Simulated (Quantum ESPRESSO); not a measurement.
# AgBr: optical spectrum from first principles, part 2 of 3

Wanted: where AgBr starts to absorb, how strongly, and its refractive index. The cell comes from an older database entry, whose edges can differ from later determinations, mostly by under a per cent.

Quantum ESPRESSO 7.5; DFT, PBE, plane waves with norm-conserving potentials (PseudoDojo), scalar-relativistic, independent-particle optical response without local fields and without the non-local commutator.

So far. Step 2 (Ground state): There is a gap, 0.75 eV on this mesh (points off the mesh can give less), so no carriers' term is needed.

The database entry behind the starting cell differs from later determinations by our own check (about 0.6 % short of the room-temperature cell), so it need not match the best structure at ambient conditions.

**3. Ground state with the final occupations**

Level of this step: DFT, PBE, plane waves with norm-conserving potentials (PseudoDojo), scalar-relativistic, ground state (Quantum ESPRESSO).

The ground state once more, with the occupations that the first run showed to fit.

The input, scf.in:

```
&control
  calculation = 'scf'
  prefix = 'x'
  outdir = './tmp'
  pseudo_dir = './'
  verbosity = 'high'
/
&system
  ibrav = 0
  nat = 2
  ntyp = 2
  ecutwfc = 90
  occupations = 'fixed'
/
&electrons
  conv_thr = 1e-09
  electron_maxstep = 100
/
ATOMIC_SPECIES
  Ag 1.0 Ag.upf
  Br 1.0 Br.upf
CELL_PARAMETERS angstrom
  0.000000000000 2.870150000000 2.870150000000
  2.870150000000 0.000000000000 2.870150000000
  2.870150000000 2.870150000000 0.000000000000
ATOMIC_POSITIONS crystal
  Ag 0.000000000000 0.000000000000 0.000000000000
  Br 0.500000000000 0.500000000000 0.500000000000
K_POINTS automatic
  7 7 7 0 0 0
```

Launch:

```bash
$ mpirun -n 4 pw.x -nk 4 -in scf.in
```

Output:

```text
[banner, memory and clock lines left out]

     using ibrav=0 with symmetry is DISCOURAGED, use correct ibrav instead

     G-vector sticks info

     bravais-lattice index     =            0
     lattice parameter (alat)  =       7.6704  a.u.
     unit-cell volume          =     319.1100 (a.u.)^3
     number of atoms/cell      =            2
     number of atomic types    =            2
     number of electrons       =        26.00
     number of Kohn-Sham states=           13
     kinetic-energy cutoff     =      90.0000  Ry
     charge density cutoff     =     360.0000  Ry
     scf convergence threshold =      1.0E-09
     mixing beta               =       0.7000
     number of iterations used =            8  plain     mixing
     Exchange-correlation= PBE
                           (   1   4   3   4   0   0   0)

     celldm(1)=   7.670408  celldm(2)=   0.000000  celldm(3)=   0.000000
     celldm(4)=   0.000000  celldm(5)=   0.000000  celldm(6)=   0.000000

     crystal axes: (cart. coord. in units of alat)
               a(1) = (   0.000000   0.707107   0.707107 )
               a(2) = (   0.707107   0.000000   0.707107 )
               a(3) = (   0.707107   0.707107   0.000000 )

     reciprocal axes: (cart. coord. in units 2 pi/alat)
               b(1) = ( -0.707107  0.707107  0.707107 )
               b(2) = (  0.707107 -0.707107  0.707107 )
               b(3) = (  0.707107  0.707107 -0.707107 )

     ./Ag.upf
     Pseudo is Norm-conserving + core correction, Zval = 19.0
     Generated using ONCVPSP code by D. R. Hamann
     Using radial grid of 1538 points,  6 beta functions with:
                l(1) =   0
                l(2) =   0
                l(3) =   1
                l(4) =   1
                l(5) =   2
                l(6) =   2

     ./Br.upf
     Pseudo is Norm-conserving + core correction, Zval =  7.0
     Generated using ONCVPSP code by D. R. Hamann
     Using radial grid of 1098 points,  6 beta functions with:
                l(1) =   0
                l(2) =   0
                l(3) =   1
                l(4) =   1
                l(5) =   2
                l(6) =   2

     atomic species   valence    mass     pseudopotential
     Ag               19.00     1.00000     Ag( 1.00)
     Br                7.00     1.00000     Br( 1.00)

     48 Sym. Ops., with inversion, found

                                    s                        frac. trans.

     [... symmetry matrices left out ...]
   Cartesian axes

     site n.     atom                  positions (alat units)
         1        Ag     tau(   1) = (   0.0000000   0.0000000   0.0000000  )
         2        Br     tau(   2) = (   0.7071068   0.7071068   0.7071068  )

   Crystallographic axes

     site n.     atom                  positions (cryst. coord.)
         1        Ag     tau(   1) = (  0.0000000  0.0000000  0.0000000  )
         2        Br     tau(   2) = (  0.5000000  0.5000000  0.5000000  )

     number of k points=    20
                       cart. coord. in units 2pi/alat
        k(    1) = (   0.0000000   0.0000000   0.0000000), wk =   0.0058309
        k(    2) = (   0.1010153   0.1010153  -0.1010153), wk =   0.0466472
        k(    3) = (   0.2020305   0.2020305  -0.2020305), wk =   0.0466472
        k(    4) = (   0.3030458   0.3030458  -0.3030458), wk =   0.0466472
        k(    5) = (   0.2020305  -0.0000000   0.0000000), wk =   0.0349854
        k(    6) = (   0.3030458   0.1010153  -0.1010153), wk =   0.1399417
        k(    7) = (   0.4040610   0.2020305  -0.2020305), wk =   0.1399417
        k(    8) = (  -0.2020305  -0.4040610   0.4040610), wk =   0.1399417
        k(    9) = (  -0.1010153  -0.3030458   0.3030458), wk =   0.1399417
        k(   10) = (  -0.0000000  -0.2020305   0.2020305), wk =   0.0699708
        k(   11) = (   0.4040610  -0.0000000   0.0000000), wk =   0.0349854
        k(   12) = (   0.5050763   0.1010153  -0.1010153), wk =   0.1399417
        k(   13) = (  -0.1010153  -0.5050763   0.5050763), wk =   0.1399417
        k(   14) = (   0.0000000  -0.4040610   0.4040610), wk =   0.0699708
        k(   15) = (   0.6060915  -0.0000000   0.0000000), wk =   0.0349854
        k(   16) = (  -0.0000000  -0.6060915   0.6060915), wk =   0.0699708
[...]
cryst. coord.
[...]
k(   13) = (  -0.0000000   0.2857143  -0.4285714), wk =   0.1399417
        k(   14) = (  -0.0000000   0.2857143  -0.2857143), wk =   0.0699708
        k(   15) = (   0.0000000   0.4285714   0.4285714), wk =   0.0349854
        k(   16) = (   0.0000000   0.4285714  -0.4285714), wk =   0.0699708
        k(   17) = (   0.1428571   0.2857143   0.4285714), wk =   0.1399417
        k(   18) = (   0.1428571   0.2857143  -0.4285714), wk =   0.2798834
        k(   19) = (   0.1428571   0.4285714  -0.4285714), wk =   0.1399417
        k(   20) = (   0.1428571   0.4285714  -0.2857143), wk =   0.1399417

     Dense  grid:    36685 G-vectors     FFT dimensions: (  48,  48,  48)

     Initial potential from superposition of free atoms

     starting charge      25.9995, renormalised to      26.0000
     Starting wfcs are   14 randomized atomic wfcs

     Self-consistent Calculation

     iteration #  1     ecut=    90.00 Ry     beta= 0.70
     Davidson diagonalization with overlap

            59 MiB given to the printing process from OS
            30 MiB allocation reported by mallinfo(arena+hblkhd)
------------------
     ethr =  1.00E-02,  avg # of iterations =  1.8

     Threshold (ethr) on eigenvalues was too large:
     Diagonalizing with lowered threshold

     Davidson diagonalization with overlap

            62 MiB given to the printing process from OS
            34 MiB allocation reported by mallinfo(arena+hblkhd)
------------------
     ethr =  9.28E-05,  avg # of iterations =  3.5

     total energy              =    -341.53817787 Ry
     estimated scf accuracy    <       0.02645134 Ry

     iteration #  2     ecut=    90.00 Ry     beta= 0.70
     Davidson diagonalization with overlap

            74 MiB given to the printing process from OS
            40 MiB allocation reported by mallinfo(arena+hblkhd)
------------------
     ethr =  1.02E-04,  avg # of iterations =  2.4

     total energy              =    -341.54614834 Ry
     estimated scf accuracy    <       0.01825453 Ry

     iteration #  3     ecut=    90.00 Ry     beta= 0.70
     Davidson diagonalization with overlap

            76 MiB given to the printing process from OS
            41 MiB allocation reported by mallinfo(arena+hblkhd)
------------------
     ethr =  7.02E-05,  avg # of iterations =  2.0

     total energy              =    -341.54988832 Ry
     estimated scf accuracy    <       0.00021208 Ry

     iteration #  4     ecut=    90.00 Ry     beta= 0.70
     Davidson diagonalization with overlap

            77 MiB given to the printing process from OS
            42 MiB allocation reported by mallinfo(arena+hblkhd)
------------------
     ethr =  8.16E-07,  avg # of iterations =  3.2

     total energy              =    -341.54996163 Ry
     estimated scf accuracy    <       0.00002346 Ry

     iteration #  5     ecut=    90.00 Ry     beta= 0.70
     Davidson diagonalization with overlap

            79 MiB given to the printing process from OS
            44 MiB allocation reported by mallinfo(arena+hblkhd)
------------------
     ethr =  9.02E-08,  avg # of iterations =  2.0

     total energy              =    -341.54996323 Ry
     estimated scf accuracy    <       0.00000189 Ry

     iteration #  6     ecut=    90.00 Ry     beta= 0.70
     Davidson diagonalization with overlap

            80 MiB given to the printing process from OS
            45 MiB allocation reported by mallinfo(arena+hblkhd)
------------------
     ethr =  7.28E-09,  avg # of iterations =  3.0

     total energy              =    -341.54996386 Ry
     estimated scf accuracy    <       0.00000018 Ry

     iteration #  7     ecut=    90.00 Ry     beta= 0.70
     Davidson diagonalization with overlap

            81 MiB given to the printing process from OS
            46 MiB allocation reported by mallinfo(arena+hblkhd)
------------------
     ethr =  6.99E-10,  avg # of iterations =  2.5

     total energy              =    -341.54996390 Ry
     estimated scf accuracy    <       0.00000003 Ry

     iteration #  8     ecut=    90.00 Ry     beta= 0.70
     Davidson diagonalization with overlap

            82 MiB given to the printing process from OS
            47 MiB allocation reported by mallinfo(arena+hblkhd)
------------------
     ethr =  1.07E-10,  avg # of iterations =  2.1

     total energy              =    -341.54996391 Ry
     estimated scf accuracy    <          5.0E-09 Ry

     iteration #  9     ecut=    90.00 Ry     beta= 0.70
     Davidson diagonalization with overlap

            83 MiB given to the printing process from OS
            48 MiB allocation reported by mallinfo(arena+hblkhd)
------------------
     ethr =  1.90E-11,  avg # of iterations =  2.0

     End of self-consistent calculation

          k = 0.0000 0.0000 0.0000 (  4645 PWs)   bands (ev):

   -81.8990 -45.4207 -45.4207 -45.4207  -6.8403   5.4482   5.4482   5.4482
     5.4488   5.4488   6.3117   6.3117   6.3117

     occupation numbers
     1.0000   1.0000   1.0000   1.0000   1.0000   1.0000   1.0000   1.0000
     1.0000   1.0000   1.0000   1.0000   1.0000

          k = 0.1010 0.1010-0.1010 (  4606 PWs)   bands (ev):

   -81.8990 -45.4211 -45.4208 -45.4208  -6.7618   4.9688   4.9698   4.9698
     5.5036   5.5036   5.9369   6.8798   6.8798

     occupation numbers
     1.0000   1.0000   1.0000   1.0000   1.0000   1.0000   1.0000   1.0000
     1.0000   1.0000   1.0000   1.0000   1.0000

          k = 0.2020 0.2020-0.2020 (  4615 PWs)   bands (ev):

   -81.8989 -45.4218 -45.4209 -45.4209  -6.5757   3.8180   4.4143   4.4143
     5.6320   5.6320   5.9606   7.6569   7.6569

     occupation numbers
     1.0000   1.0000   1.0000   1.0000   1.0000   1.0000   1.0000   1.0000
     1.0000   1.0000   1.0000   1.0000   1.0000

          k = 0.3030 0.3030-0.3030 (  4609 PWs)   bands (ev):

   -81.8989 -45.4223 -45.4210 -45.4210  -6.4151   3.0743   4.1084   4.1084
     5.7390   5.7390   6.0764   8.1711   8.1711

     occupation numbers
     1.0000   1.0000   1.0000   1.0000   1.0000   1.0000   1.0000   1.0000
     1.0000   1.0000   1.0000   1.0000   1.0000

     [... further k points left out ...]

     highest occupied level (ev):     8.1711

!    total energy              =    -341.54996391 Ry
     estimated scf accuracy    <          1.2E-10 Ry

     The total energy is the sum of the following terms:
     one-electron contribution =    -189.21907383 Ry
     hartree contribution      =     104.42398506 Ry
     xc contribution           =     -56.74165348 Ry
     ewald contribution        =    -200.01322165 Ry

     convergence has been achieved in   9 iterations

     XML data file, charge density, pseudopotentials, collected wavefunctions

                                        0.00s GPU  (     179 calls)
```

The job ended after 5.7 s (4 MPI ranks of Arm Neoverse V2, shared host; peak memory 0.08 GiB).

**4. Bands on the whole mesh, 10×10×10**

The response needs many more empty bands than the density does.

This step: DFT, PBE, plane waves with norm-conserving potentials (PseudoDojo), scalar-relativistic, bands at fixed density (Quantum ESPRESSO 7.5).

nscf.in, as its differences from scf.in of step 3:

```diff
@@ -1,3 +1,3 @@
 &control
-  calculation = 'scf'
+  calculation = 'nscf'
   prefix = 'x'
@@ -5,3 +5,2 @@
   pseudo_dir = './'
-  verbosity = 'high'
 /
@@ -13,2 +12,5 @@
   occupations = 'fixed'
+  nbnd = 33
+  nosym = .true.
+  noinv = .true.
 /
@@ -17,2 +19,3 @@
   electron_maxstep = 100
+  diago_full_acc = .true.
 /
@@ -29,2 +32,2 @@
 K_POINTS automatic
-  7 7 7 0 0 0
+  10 10 10 0 0 0
```

Launch:

```bash
$ mpirun -n 4 pw.x -nk 4 -in nscf.in
```

Output:

```text
[banner, memory and clock lines left out]

     Atomic positions and unit cell read from directory:

     G-vector sticks info

     bravais-lattice index     =            0
     lattice parameter (alat)  =       7.6704  a.u.
     unit-cell volume          =     319.1100 (a.u.)^3
     number of atoms/cell      =            2
     number of atomic types    =            2
     number of electrons       =        26.00
     number of Kohn-Sham states=           33
     kinetic-energy cutoff     =      90.0000  Ry
     charge density cutoff     =     360.0000  Ry
     Exchange-correlation= PBE
                           (   1   4   3   4   0   0   0)

     celldm(1)=   7.670408  celldm(2)=   0.000000  celldm(3)=   0.000000
     celldm(4)=   0.000000  celldm(5)=   0.000000  celldm(6)=   0.000000

     crystal axes: (cart. coord. in units of alat)
               a(1) = (   0.000000   0.707107   0.707107 )
               a(2) = (   0.707107   0.000000   0.707107 )
               a(3) = (   0.707107   0.707107   0.000000 )

     reciprocal axes: (cart. coord. in units 2 pi/alat)
               b(1) = ( -0.707107  0.707107  0.707107 )
               b(2) = (  0.707107 -0.707107  0.707107 )
               b(3) = (  0.707107  0.707107 -0.707107 )

     ./Ag.upf
     Pseudo is Norm-conserving + core correction, Zval = 19.0
     Generated using ONCVPSP code by D. R. Hamann
     Using radial grid of 1538 points,  6 beta functions with:
                l(1) =   0
                l(2) =   0
                l(3) =   1
                l(4) =   1
                l(5) =   2
                l(6) =   2

     ./Br.upf
     Pseudo is Norm-conserving + core correction, Zval =  7.0
     Generated using ONCVPSP code by D. R. Hamann
     Using radial grid of 1098 points,  6 beta functions with:
                l(1) =   0
                l(2) =   0
                l(3) =   1
                l(4) =   1
                l(5) =   2
                l(6) =   2

     atomic species   valence    mass     pseudopotential
     Ag               19.00     1.00000     Ag( 1.00)
     Br                7.00     1.00000     Br( 1.00)

     No symmetry found

   Cartesian axes

     site n.     atom                  positions (alat units)
         1        Ag     tau(   1) = (   0.0000000   0.0000000   0.0000000  )
         2        Br     tau(   2) = (   0.7071068   0.7071068   0.7071068  )

     number of k points=  1000

     Number of k-points >= 100: set verbosity='high' to print them.

     Dense  grid:    36685 G-vectors     FFT dimensions: (  48,  48,  48)

     The potential is recalculated from file :

     Starting wfcs are   14 randomized atomic wfcs +   19 random wfcs

     Band Structure Calculation
     Davidson diagonalization with overlap

     ethr =  3.85E-12,  avg # of iterations = 34.9

     End of band structure calculation

     Number of k-points >= 100: set verbosity='high' to print the bands.

     highest occupied, lowest unoccupied level (ev):     8.2440    8.9163

     XML data file, pseudopotentials, collected wavefunctions

                                        0.00s GPU  (    9504 calls)

[... left out ...]
ulation
     Davidson diagonalization with overlap

     ethr =  3.85E-12,  avg # of iterations = 34.9

     End of band structure calculation

     Number of k-points >= 100: set verbosity='high' to print the bands.

     highest occupied, lowest unoccupied level (ev):     8.2440    8.9163

     XML data file, pseudopotentials, collected wavefunctions

                                        0.00s GPU  (    9504 calls)
```

Wall time 6.7 min (4 MPI ranks); peak memory 0.07 GiB; 27 min of CPU time.

[end of part 2 of 3]

[Machine, clock, banner and «Message from routine» lines are left out of the logs.]

[Logs are printed without paths, hosts, clocks, repeated set-up lines and the standing remarks that a program may print on its own settings, such as how far it seeks lower states.]

[Hosts, paths, dates, database ids (printed as entryN), source tags and the programs' standing remarks are cut or masked in the printed files.]
